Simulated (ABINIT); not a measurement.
# CuI (Marshite): changed settings of a GW run in ABINIT, part 2 of 2

What do changed inputs do to GW on CuI (Marshite)?

ABINIT 10.8.3; PBE and many-body steps on it, plane waves. Known limits of the many-body steps: not at the basis limit; d shell near the gap, gap tends to lie low; no spin-orbit coupling.

So far. Step 3 (Base): The gap on the mesh goes from 1.09 eV to 1.57 eV, a correction of +0.48 eV. Step 4 (No symmetry in the self-energy): Against G0W0 in ABINIT (4×4×4 mesh, 222 bands, screening to 217.7 eV, Godby-Needs plasmon pole), the gap moves by +0.000 eV.

The database entry behind the starting cell differs from later determinations by our own check (about 0.15 % long (mineral sample)), so it need not match the best structure at ambient conditions.

In doubt: a PseudoDojo file used here is known to give poor structures and forces, which bears on pressures, cells, forces and phonons.

## Step 6: Scissors in G

Level of this step: G0W0 on PBE, plane waves, norm-conserving pseudopotentials (ABINIT).

Input file run.abi:

```
acell 3*1.0 Angstrom
rprim 
  0.000000000000 3.031500000000 3.031500000000
  3.031500000000 -0.000000000000 3.031500000000
  3.031500000000 3.031500000000 0.000000000000
ntypat 2
znucl 29 53
natom 2
typat 1 2
xred 
  0.250000000000 0.250000000000 0.250000000000
  0.000000000000 0.000000000000 0.000000000000
pp_dirpath "pseudos"
pseudos "Cu.upf, I.upf"
ecut 42
ngkpt 4 4 4
nshiftk 1
shiftk 0 0 0
kptopt 1
chksymbreak 0
istwfk *1
occopt 1
irdwfk 1
optdriver 4
nband 222
gwcalctyp 0
ecutsigx 42
symsigma 1
nkptgw 1
kptgw 
  0.0000000000 0.0000000000 0.0000000000
bdgw 
  11 17
ecuteps 8
irdscr 1
ppmodel 1
mbpt_sciss 1.0 eV
indata_prefix "in"
outdata_prefix "out"
tmpdata_prefix "tmp"
```

Run with:

```console
> OMP_NUM_THREADS=1 mpirun -n 8 abinit run.abi > log
```

The program printed:

```text
.Version 10.8.3 of ABINIT. v10.8.2 released Aug 2026.

 Symmetries : space group F-4 3 m (#216); Bravais cF (face-center cubic)
[... echo of the input left out ...]
== DATASET  1 ==================================================================
-   mpi_nproc: 8, omp_nthreads: 1 (-1 if OMP is not activated)

--- !DatasetInfo
iteration_state: {dtset: 1, }
dimensions: {natom: 2, nkpt: 8, mband: 222, nsppol: 1, nspinor: 1, nspden: 1, mpw: 4916, }
cutoff_energies: {ecut:  42.0, pawecutdg:  -1.0, }
electrons: {nelect:   2.60000000E+01, charge:   0.00000000E+00, occopt:   1.00000000E+00, tsmear:   1.00000000E-02, }

 SIGMA: Calculation of the GW corrections

 Based on a program developped by R.W. Godby, V. Olevano, G. Onida, and L. Reining.
 Incorporated in ABINIT by V. Olevano, G.-M. Rignanese, and M. Torrent.
.Using double precision arithmetic ; gwpc =  8

[... cell and pseudopotentials left out ...]
--------------------------------------------------------------------------------

 ==== K-mesh for the wavefunctions ====
 Number of points in the irreducible wedge :     8
[... list of points left out ...]
 Together with 24 symmetry operations and time-reversal symmetry
 yields    64 points in the full Brillouin Zone.

 ==== Q-mesh for screening function ====
 Number of points in the irreducible wedge :     8
[... list of points left out ...]
 Together with 24 symmetry operations and time-reversal symmetry
 yields    64 points in the full Brillouin Zone.

 vcoul_init : cutoff-mode = AUXILIARY_FUNCTION
 q-points for optical limit:   1
     1)      0.000010    0.000020    0.000030
 setmesh: FFT mesh size selected  =    48x   48x   48
          total number of points  =       110592

 Number of electrons calculated from density =   26.0000; Expected =   26.0000
[...]
number of frequencies for dSigma/dE                 9
 frequency step for dSigma/dE [eV]                0.25
 number of omega for Sigma on real axis              0
 max omega for Sigma on real axis  [eV]           0.00
 zcut for avoiding poles [eV]                     0.10
 scissor energy [eV]                              1.00

 EPSILON^-1 parameters (SCR file):
 dimension of the eps^-1 matrix on file            411
 dimension of the eps^-1 matrix used               411
 number of plane-waves for wavefunctions          4909
 number of bands                                   222
 number of q-points in IBZ                           8
 number of frequencies                               2
 number of real frequencies                          1
 number of imag frequencies                          1

 matrix elements of self-energy operator (all in [eV])

 Perturbative Calculation

--- !SelfEnergy_ee
iteration_state: {dtset: 1, }
kpoint     : [   0.000,    0.000,    0.000, ]
spin       : 1
KS_gap     :    1.093
QP_gap     :    1.700
Delta_QP_KS:    0.607
data: !SigmaeeData |
     Band     E0 <VxcDFT>   SigX SigC(E0)      Z dSigC/dE  Sig(E)    E-E0       E
       11   3.896 -24.676 -30.022   4.927   0.746  -0.340 -24.989  -0.313   3.583
       12   3.896 -24.676 -30.022   4.927   0.746  -0.340 -24.989  -0.313   3.583
       13   3.896 -24.676 -30.022   4.927   0.746  -0.340 -24.989  -0.313   3.583
       14   4.989  -9.943  -5.712  -4.101   0.811  -0.233  -9.649   0.294   5.283
       15   8.755  -9.970  -5.573  -4.247   0.805  -0.242  -9.654   0.315   9.071
       16   8.755  -9.970  -5.573  -4.247   0.805  -0.242  -9.654   0.315   9.071
       17   8.755  -9.970  -5.573  -4.247   0.805  -0.242  -9.654   0.315   9.071

== END DATASET(S) ==============================================================
================================================================================

 -outvars: echo values of variables after computation  --------
           etotal      0.0000000000E+00
            nband         222
             nkpt           8
          spgroup         216
 [... the other variables as echoed above ...]

 Calculation completed.
```

Elapsed: 16 s, on 8 MPI ranks of Arm Neoverse V1, shared host; peak memory 2.8 GiB; 2.1 min of CPU time.

This step gave:

- G0W0 gap on the points computed: 1.700 eV
- starting gap on the mesh: 1.093 eV
- k of the valence top: 0, 0, 0
- k of the conduction bottom: 0, 0, 0
- Z at the valence top: 0.746
- Z at the conduction bottom: 0.811
- least direct G0W0 gap on the computed points: 1.700 eV

## Step 7: Broadening of the poles

run.abi, as its differences from that of step 6:

```diff
@@ -36,3 +36,3 @@
 ppmodel 1
-mbpt_sciss 1.0 eV
+zcut 1.0 eV
 indata_prefix "in"
```

The program printed:

```text
.Version 10.8.3 of ABINIT. v10.8.2 released Aug 2026.

 Symmetries : space group F-4 3 m (#216); Bravais cF (face-center cubic)
[... echo of the input left out ...]
== DATASET  1 ==================================================================
-   mpi_nproc: 8, omp_nthreads: 1 (-1 if OMP is not activated)

--- !DatasetInfo
iteration_state: {dtset: 1, }
dimensions: {natom: 2, nkpt: 8, mband: 222, nsppol: 1, nspinor: 1, nspden: 1, mpw: 4916, }
cutoff_energies: {ecut:  42.0, pawecutdg:  -1.0, }
[...]
15   8.755  -9.970  -5.573  -4.217   0.804  -0.244  -9.825   0.144   8.900
       16   8.755  -9.970  -5.573  -4.217   0.804  -0.244  -9.825   0.144   8.900
       17   8.755  -9.970  -5.573  -4.217   0.804  -0.244  -9.825   0.144   8.900

== END DATASET(S) ==============================================================
================================================================================

 -outvars: echo values of variables after computation  --------
           etotal      0.0000000000E+00
            nband         222
             nkpt           8
          spgroup         216
 [... the other variables as echoed above ...]

 Calculation completed.
```

Run time: 16 s. Hardware: 8 MPI ranks; peak memory 2.8 GiB.

This step gave:

| Quantity | Value |
| --- | --- |
| G0W0 gap on the points computed | 1.571 eV |
| starting gap on the mesh | 1.093 eV |
| k of the valence top | 0, 0, 0 |
| k of the conduction bottom | 0, 0, 0 |
| least direct G0W0 gap on the computed points | 1.571 eV |

Against G0W0 in ABINIT (4×4×4 mesh, 222 bands, screening to 217.7 eV, Godby-Needs plasmon pole), the gap moves by +0.000 eV.

## Step 8: A keyword of another program

run.abi, as its differences from that of step 7:

```diff
@@ -36,3 +36,3 @@
 ppmodel 1
-zcut 1.0 eV
+ENCUTGW 100
 indata_prefix "in"
```

The program printed:

```text
.Version 10.8.3 of ABINIT. v10.8.2 released Aug 2026.

 Symmetries : space group F-4 3 m (#216); Bravais cF (face-center cubic)
================================================================================
 Values of the parameters that define the memory need of the present run
     intxc =       0    ionmov =       0      iscf =       7    lmnmax =       6
     lnmax =       6     mgfft =      48  mpssoang =       3    mqgrid =    3001
     natom =       2  nloc_mem =       1    nspden =       1   nspinor =       1
    nsppol =       1      nsym =      24    n1xccc =    2501    ntypat =       2
    occopt =       1   xclevel =       2
-    mband =         222        mffmem =           1         mkmem =           1
       mpw =        4916          nfft =      110592          nkpt =           8
================================================================================
  Rough estimation (10% accuracy) of disk space for files :
================================================================================

--------------------------------------------------------------------------------
------------- Echo of variables that govern the present computation ------------
--------------------------------------------------------------------------------
 -outvars: echo values of preprocessed input variables --------
            acell      1.8897261259E+00  1.8897261259E+00  1.8897261259E+00 Bohr

             bdgw          11      17
      chksymbreak           0
             ecut      4.20000000E+01 Hartree
          ecuteps      8.00000000E+00 Hartree
         ecutsigx      4.20000000E+01 Hartree
          ecutwfn      4.20000000E+01 Hartree
-          fftalg         312
           irdscr           1
           irdwfk           1

              ixc     -101130
[...]
optdriver           4
            rprim      0.0000000000E+00  3.0315000000E+00  3.0315000000E+00
[...]
3.0315000000E+00  3.0315000000E+00  0.0000000000E+00
          spgroup         216

             xred      2.5000000000E-01  2.5000000000E-01  2.5000000000E-01
                       0.0000000000E+00  0.0000000000E+00  0.0000000000E+00
            znucl       29.00000   53.00000

================================================================================

 chkinp: Checking input parameters for consistency.

--- !ERROR
message: |
    Found token: `ENCUTGW` in the input file.
    This name is not one of the registered input variable names (see
    Action: check your input file. Perhaps you mistyped the input variable,
    or specified "img", although this was not permitted for this input variable.

--- !ERROR
message: |
    Found token: `ENCUTGW` in the input file.
    This name is not one of the registered input variable names (see
    Action: check your input file. Perhaps you mistyped the input variable,
    or specified "img", although this was not permitted for this input variable.

--- from the log ---
Found token: `ENCUTGW` in the input file.
    This name is not one of the registered input variable names (see
    Action: check your input file. Perhaps you mistyped the input variable,
    or specified "img", although this was not permitted for this input variable.
#7  0xb8eb44cb206f in ???
#8  0xffffffffffffffff in ???
#0  0xae4c3cff788b in ???
#1  0xae4c3cd192b7 in ???
#2  0xae4c3caf7897 in ???
#3  0xae4c3bbb5eff in ???
#4  0xae4c3bbbce13 in ???
#5  0x59e62d166573 in __libc_start_call_main
#6  0x59e62d166657 in __libc_start_main_impl
#7  0xae4c3bbb206f in ???
#8  0xffffffffffffffff in ???
#2  0xb37708e37897 in ???
#3  0xb37707ef5eff in ???
#4  0xb37707efce13 in ???
#5  0x4a071cac6573 in __libc_start_call_main
#6  0x4a071cac6657 in __libc_start_main_impl
#7  0xb37707ef206f in ???
#8  0xffffffffffffffff in ???
#5  0x4dce6d876573 in __libc_start_call_main
#6  0x4dce6d876657 in __libc_start_main_impl
#7  0xbcac6e80206f in ???
#8  0xffffffffffffffff in ???
```

Run time: 0.69 s. Hardware: 8 MPI ranks; peak memory 0.05 GiB.

The run stopped with an error after 0.69 s.

The program's words: Found token: `ENCUTGW` in the input file. This name is not one of the registered input variable names (see Action: check your input file. Perhaps you mistyped the input variable, or specified "img", although this was not permitted for this input variable. #3  0xae4c3bbb5eff in ??? #5  0x59e62d166573 in __libc_start_call_main #6  0x59e62d166657 in __libc_start_main_impl #5  0x4a071cac6573 in __libc

The fault put into this input: a keyword of another program.

## Step 9: Unknown plasmon-pole model

run.abi, as its differences from that of step 8:

```diff
@@ -35,4 +35,3 @@
 irdscr 1
-ppmodel 1
-ENCUTGW 100
+ppmodel 7
 indata_prefix "in"
```

The program printed:

```text
.Version 10.8.3 of ABINIT. v10.8.2 released Aug 2026.

 Symmetries : space group F-4 3 m (#216); Bravais cF (face-center cubic)
================================================================================
 Values of the parameters that define the memory need of the present run
     intxc =       0    ionmov =       0      iscf =       7    lmnmax =       6
     lnmax =       6     mgfft =      48  mpssoang =       3    mqgrid =    3001
     natom =       2  nloc_mem =       1    nspden =       1   nspinor =       1
    nsppol =       1      nsym =      24    n1xccc =    2501    ntypat =       2
    occopt =       1   xclevel =       2
-    mband =         222        mffmem =           1         mkmem =           1
       mpw =        4916          nfft =      110592          nkpt =           8
================================================================================
  Rough estimation (10% accuracy) of disk space for files :
================================================================================

--------------------------------------------------------------------------------
------------- Echo of variables that govern the present computation ------------
--------------------------------------------------------------------------------
 -outvars: echo values of preprocessed input variables --------
            acell      1.8897261259E+00  1.8897261259E+00  1.8897261259E+00 Bohr

             bdgw          11      17
      chksymbreak           0
             ecut      4.20000000E+01 Hartree
          ecuteps      8.00000000E+00 Hartree
         ecutsigx      4.20000000E+01 Hartree
          ecutwfn      4.20000000E+01 Hartree
-          fftalg         312
           irdscr           1
           irdwfk           1

              ixc     -101130
[...]
pspatm : epsatm=   21.66068635
         --- l  ekb(1:nproj) -->
[...]
pspatm: atomic psp has been read  and splines computed

- I Generated using ONCVPSP code by D. R. Hamann
- 53.00000   7.00000  171031                  znucl, zion, pspdat
12 -101130 2 -1 1196                          pspcod,pspxc,lmax,lloc,mmax
     nproj     2     2     2
  pspatm : epsatm=   19.17056757
         --- l  ekb(1:nproj) -->
[...]
1    4.011347    0.742302
             2    4.134838    0.711910
 pspatm: atomic psp has been read  and splines computed

   1.06161260E+03                                ecore*ucvol(ha*bohr**3)
--------------------------------------------------------------------------------

 ==== K-mesh for the wavefunctions ====
 Number of points in the irreducible wedge :     8
 Reduced coordinates and weights :

     1)     0.00000000E+00  0.00000000E+00  0.00000000E+00       0.01563
     2)     2.50000000E-01  0.00000000E+00  0.00000000E+00       0.12500
     3)     5.00000000E-01  0.00000000E+00  0.00000000E+00       0.06250
[...]
Together with 24 symmetry operations and time-reversal symmetry
 yields    64 points in the full Brillouin Zone.

 ==== Q-mesh for screening function ====
 Number of points in the irreducible wedge :     8
 Reduced coordinates and weights :

[...]
7)     5.00000000E-01  5.00000000E-01  0.00000000E+00       0.04688
     8)    -2.50000000E-01  5.00000000E-01  2.50000000E-01       0.09375

 Together with 24 symmetry operations and time-reversal symmetry
 yields    64 points in the full Brillouin Zone.

 vcoul_init : cutoff-mode = AUXILIARY_FUNCTION
 q-points for optical limit:   1
     1)      0.000010    0.000020    0.000030
 setmesh: FFT mesh size selected  =    48x   48x   48
          total number of points  =       110592

 Number of electrons calculated from density =   26.0000; Expected =   26.0000
 average of density, n =  0.069147
 r_s =    1.5114
 omega_plasma =   25.3655 [eV]

--- !BUG
message: |
    Wrong ppm%model: 7

--- !BUG
message: |
    Wrong ppm%model: 7

--- from the log ---
Wrong ppm%model: 7
```

The job ended after 2.7 s (8 MPI ranks; peak memory 0.19 GiB).

The run stopped with an error after 2.7 s.

The program's words: Wrong ppm%model: 7

The fault put into this input: unknown plasmon-pole model.

## Step 10: Side by side

Times are wall times on 8 MPI ranks of Arm Neoverse V1, shared host, good to a factor of about two. A run's time includes the screening step that it read.

| run | mesh | bands | screening cutoff (eV) | DFT gap (eV) | gap on the mesh (eV) | direct (eV) | ε∞ used | time |
| --- | --- | --- | --- | --- | --- | --- | --- | --- |
| base | 4×4×4 | 222 | 217.7 | 1.093 | 1.571 | 1.571 | 10.22 | 1.9 min |
| no symmetry in the self-energy | 4×4×4 | 222 | 217.7 | 1.093 | 1.571 | 1.571 | 10.22 | 3.4 min |
| exchange cutoff | 4×4×4 | 222 | 217.7 | 1.093 | -0.024 | -0.024 | 10.22 | 1.9 min |
| scissors in G | 4×4×4 | 222 | 217.7 | 1.093 | 1.700 | 1.700 | 10.22 | 1.9 min |
| broadening of the poles | 4×4×4 | 222 | 217.7 | 1.093 | 1.571 | 1.571 | 10.22 | 1.9 min |

## Step 11: Summary of results

- base: 1.571 eV
- no symmetry in the self-energy: 1.571 eV
- exchange cutoff: -0.024 eV
- scissors in G: 1.700 eV
- broadening of the poles: 1.571 eV
- known limits: not at the basis limit; d shell near the gap, gap tends to lie low; no spin-orbit coupling

What this shows: No symmetry in the self-energy: no change against base (keys changed: symsigma). Exchange cutoff: −1.595 eV against base (keys changed: ecutsigx). Scissors in G: +0.129 eV against base (keys changed: mbpt_sciss). Broadening of the poles: no change against base (keys changed: zcut). Bands and cutoff are finite, so the gap is not at the basis limit. The miss can reach some tenths of an eV and take either sign; the mesh is an error of its own. In the G0W0 runs levels were corrected at 1 k point alone, so a gap called «on the mesh» is the least over those, and an edge elsewhere would be missed. A d shell, filled or nearly so, lies near the gap. One-shot GW converges very slowly in bands there, not always from below, and on a semilocal start the gap tends to come out low; starts rich in exact exchange can overshoot instead. The many-body steps are scalar-relativistic: spin-orbit coupling is not in them.

[Paths, hosts, dates, memory and timing lines, banners, echoed tables and standing remarks are left out of the program output.]

[Logs are printed without paths, hosts, clocks, repeated set-up lines and the standing remarks that a program may print on its own settings, such as how far it seeks lower states.]

[Runs of the session that timed out or met a known fault of the program may be left out.]

[Hosts, paths, dates, database ids (printed as entryN), source tags and the programs' standing remarks are cut or masked in the printed files.]

[G0W0 gaps are taken among the corrected bands and points alone; a level outside them can change the order at an edge.]

[Where the unnamed code stands beside ABINIT at settings called matched, ABINIT's density can come from a denser mesh and the files from another edition; pairs whose starting gaps differed by over 0.03 eV were left out, so agreement reads better than it is.]
